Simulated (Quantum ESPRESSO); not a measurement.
Two runs for the O K edge of atom 3 in NaHO (Cmcm). Run A: Quantum ESPRESSO XSpectra, PBEsol, full core hole (charged cell), 12-atom cell with 4.8 Å between holes, 5×5×4 k points, dipole transitions, Lorentzian half width 0.4 eV. Run B differs in one choice.

Energy from the lowest empty level; intensity scaled to a mean of 1 over the first 20 eV:

```csv
E (eV),A,B
-2.0,0.05,0.04
-1.0,0.08,0.06
0.0,0.20,0.17
1.0,0.70,0.71
2.0,1.19,1.33
3.0,0.97,1.03
4.0,1.35,1.38
5.0,1.20,1.26
6.0,1.62,1.54
7.0,1.70,1.55
8.0,1.20,1.16
9.0,0.52,0.76
10.0,0.55,0.71
11.0,0.79,0.80
12.0,0.80,0.87
13.0,1.01,0.99
14.0,1.34,1.05
15.0,1.02,0.99
16.0,0.82,0.92
17.0,0.87,0.90
18.0,0.99,0.91
19.0,1.00,0.90
20.0,0.97,0.87
21.0,0.87,0.82
22.0,0.76,0.77
23.0,0.77,0.71
24.0,0.64,0.66
25.0,0.55,0.62
26.0,0.55,0.58
27.0,0.47,0.54
28.0,0.40,0.52
29.0,0.41,0.51
30.0,0.44,0.50
31.0,0.50,0.51
32.0,0.53,0.51
```

Q: What was changed?
a) the broadening
b) the k mesh of the field
c) the radius of the reconstruction
d) the size of the supercell

(a): run B changes the broadening from Lorentzian half width 0.4 eV to Lorentzian half width 0.3 eV up to 4 eV, rising linearly to 2.5 eV at 25 eV. Against the first run the r.m.s. difference is 11 %. The highest intensity below 16 eV goes from 7.1 eV (1.72) to 6.5 eV (1.58). Other settings could leave a like mark; this is the one that was changed.

Measured cost of this study's runs, whether or not they are used above (PBEsol, NaHO, cutoff 62 Ry), on shared hosts:

| program | run | atoms | k-mesh | core hole | hardware | wall time |
| --- | --- | --- | --- | --- | --- | --- |
| Quantum ESPRESSO's pw.x | SCF | 6 | 8×8×8 | – | 4 MPI ranks of AMD EPYC 7571 | 90 s |
| Quantum ESPRESSO's pw.x | SCF | 12 | 4×4×4 | FCH | 4 MPI ranks of AMD EPYC 7571 | 81 s |
| Quantum ESPRESSO's xspectra.x | absorption spectrum | 12 | 5×5×4 | FCH | 4 MPI ranks of AMD EPYC 7571 | 15 min |
| Quantum ESPRESSO's xspectra.x | a stored spectrum broadened anew | 12 | 5×5×4 | FCH | 1 thread of AMD EPYC 7571 | 11 s |

Each time is that of one step. Some steps read the files of earlier runs, which need not all be listed here.

[Banner, clock and machine lines of the logs are left out without a mark of their own.]

[Logs are printed without paths, hosts, clocks, repeated set-up lines and the standing remarks that a program may print on its own settings, such as how far it seeks lower states.]

[Hosts, paths, dates, database ids (printed as entryN), source tags and the programs' standing remarks are cut or masked in the printed files.]

[Lists of maxima count a maximum above −3 eV only where it reaches 4 % of the highest in the window and stands out from its surroundings by 2 % of it (1.5 % where it reaches 55 %); shoulders and weaker maxima are passed over, and of the rest the first, up to two pre-edge ones and the few strongest are named.]

[This study's Quantum ESPRESSO runs used version 7.5.]
